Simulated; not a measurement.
## CdSe (F-43m): how ε∞ follows the gap

The empty bands of CdSe (F-43m) are shifted up rigidly by Δ, and ε∞ is computed for each shift.

Cell: a, b, c = 4.342, 4.342, 4.342 Å (primitive vectors), 2 atoms.

Method: PBE, independent particles, k-mesh 6×6×6 with interpolation inside its cells, Gaussian parameter 0.1 eV.

Launch of the response step: `dft run input.yaml --threads 4 --pin off --max-ram 8192MiB --backend cpu --events-out ev --progress --plain --runs-dir out`. The series took 2.0 min in all, on 4 threads of Intel(R) Xeon(R) Processor @ 2.50GHz (Skylake/Cascade Lake) (shared host).

```tsv
Δ (eV)	ε∞
0.00	8.301
0.40	7.456
0.80	6.857
1.20	6.391
1.60	?
2.00	5.692
```

With one effective transition at E₀ and fixed dipole strength, ε∞ − 1 = A/(E₀ + Δ), so 1/(ε∞ − 1) is linear in Δ.

Working, on the rows shown:

| x = Δ (eV) | y = 1/(ε∞ − 1) |
| --- | --- |
| 0 | 0.136968 |
| 0.4 | 0.154895 |
| 0.8 | 0.170736 |
| 1.2 | 0.185494 |
| 2 | 0.213129 |

Means: x̄ = 0.88, ȳ = 0.17224. Σ(x − x̄)(y − ȳ) = 0.08952, Σ(x − x̄)² = 2.368. Slope = 0.08952 / 2.368 = 0.03781; intercept = ȳ − slope · x̄ = 0.13898. Turned back into ε∞, the line misses the rows shown by at most 0.11.

**Question.** Fill in the last column of the withheld row.

**Answer.** At x = 1.6 the line gives y = 0.19946, that is 6.013. The run gave 6.012, so the interpolation is off by 0.0014, 0.1 % of the range in the table.

Refitted with all rows, the slope is 0.03782 and the intercept 0.13897. These give E₀ = intercept/slope = 3.7 eV, far above the least direct gap of 0.55 eV: most of the screening comes from transitions well over the edge. Over the first step ε∞ falls by 25 % per eV. Excitons are left out and so are local fields; PBE gaps are as a rule too small. Spin-orbit coupling is left out.

[Logs are printed without paths, hosts, clocks, repeated set-up lines and the standing remarks that a program may print on its own settings, such as how far it seeks lower states.]
